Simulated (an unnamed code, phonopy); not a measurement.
Records of electronic-structure calculations.

## Grüneisen parameters and expansion of GaP (F-43m)

It takes space group F-43m (No. 216, cubic). Conventional cell: a = 5.391 Å, b = 5.391 Å, c = 5.391 Å, α = 90.00°, β = 90.00°, γ = 90.00°. Nearest to Ga lie 4 P at 2.33 Å. P has 4 Ga at 2.33 Å nearest. Farther neighbours are not listed.

* method: DFT LDA, scalar-relativistic, plane waves, PAW
* program: the unnamed code and phonopy 4.10.0
* settings of one run: cutoff 420 eV, 8×8×8 k-mesh, fixed occupations, 4×4×4 q-mesh
* cost: 14 runs, 6.1 min in all on 4 threads of Arm Neoverse V2, shared host (the runs of this entry)
* notes: The program’s warnings: field response mesh resolution and phonon interpolation lacks quadrupole term. The log warns that the k-mesh is coarse for the response calculation and asks for a check on a denser one.
* volume expansion coefficient at 300 K: 14.88 1e-6/K
* isothermal bulk modulus at 300 K: 86.8 GPa
* C_P at 300 K: 21.82 J/mol-atom/K
* Grüneisen parameter at 300 K: 0.706
* mean mode Grüneisen parameter at 300 K: 0.688

Near room temperature GaP expands by 14.9 × 10⁻⁶/K in volume by LDA, with C_P = 21.8 J/(mol K) per mole of atoms and B_T = 86.8 GPa. C_P at room temperature is 87 % of the classical 3R an atom, so the stiffest modes are still partly frozen out.

[Hosts, paths, dates, database ids (printed as entryN), source tags and the programs' standing remarks are cut or masked in the printed files.]

[A step with changed settings may run another functional than the one named; its input shows which.]
